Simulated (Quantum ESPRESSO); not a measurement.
# SiC (Moissanite 3C): pressure against volume, fitted and tested on a withheld row

System: SiC (Moissanite 3C), 1 Si and 1 C in the cell, space group F-43m. From the study “SiC (Moissanite 3C): the optical phonon under strain”.

Method: DFT PBE, scalar-relativistic, plane waves, GBRV ultrasoft pseudopotentials (Quantum ESPRESSO 7.5). Settings shared by all rows: cutoff 55 Ry, 12×12×12 k-mesh, fixed occupations, SCF threshold 1.00e-12 Ry.

Each row is one run; the cell is scaled evenly and the fractional positions agree within 0.0002.

The table, with one value held back (times on 4 MPI ranks of Arm Neoverse V1, shared host):

```
volume (Å³/atom)  pressure (GPa)   time
          9.8618           14.90  5.1 s
          10.177            6.94  4.7 s
          10.491               ?  5.3 s
          10.806           -5.87  4.9 s
          11.121          -10.98  4.6 s
```

**Question.** Choose a law, fit it, and give the withheld pressure (volume = 10.491 Å³/atom).

**Law.** The bulk modulus is B = −dP/d ln V, and it changes with volume, so the pressure is fitted as a parabola in u = ln(V/10.491). In symbols, P = c0 + c1 u + c2 u², with pressure in GPa.

**Fit.** Least squares on 4 rows gives c0 = 0.07275, c1 = -213.767 and c2 = 417.987.

| volume (Å³/atom) | u | computed | fit | computed − fit |
| --- | --- | --- | --- | --- |
| 9.8618 | -0.061849 | 14.90 | 14.893 | 0.007 |
| 10.177 | -0.030387 | 6.94 | 6.955 | -0.015 |
| 10.806 | 0.029584 | -5.87 | -5.885 | 0.015 |
| 11.121 | 0.058317 | -10.98 | -10.972 | -0.008 |

At V = 10.491, where u = 0, the slope gives B = −dP/d ln V = 214 GPa. The fit crosses zero pressure at u = 3.4e-4, V = 10.49 Å³/atom.

**Prediction.** At volume = 10.491 Å³/atom, u = 0, so the law predicts 0.073 GPa. The computed value is 0.06 GPa, 0.013 below the prediction. The row lies between fitted rows, so this is an interpolation.

[Host names and launcher messages were left out of these logs when they were recorded.]

[Logs are printed without paths, hosts, clocks, repeated set-up lines and the standing remarks that a program may print on its own settings, such as how far it seeks lower states.]

[Hosts, paths, dates, database ids (printed as entryN), source tags and the programs' standing remarks are cut or masked in the printed files.]
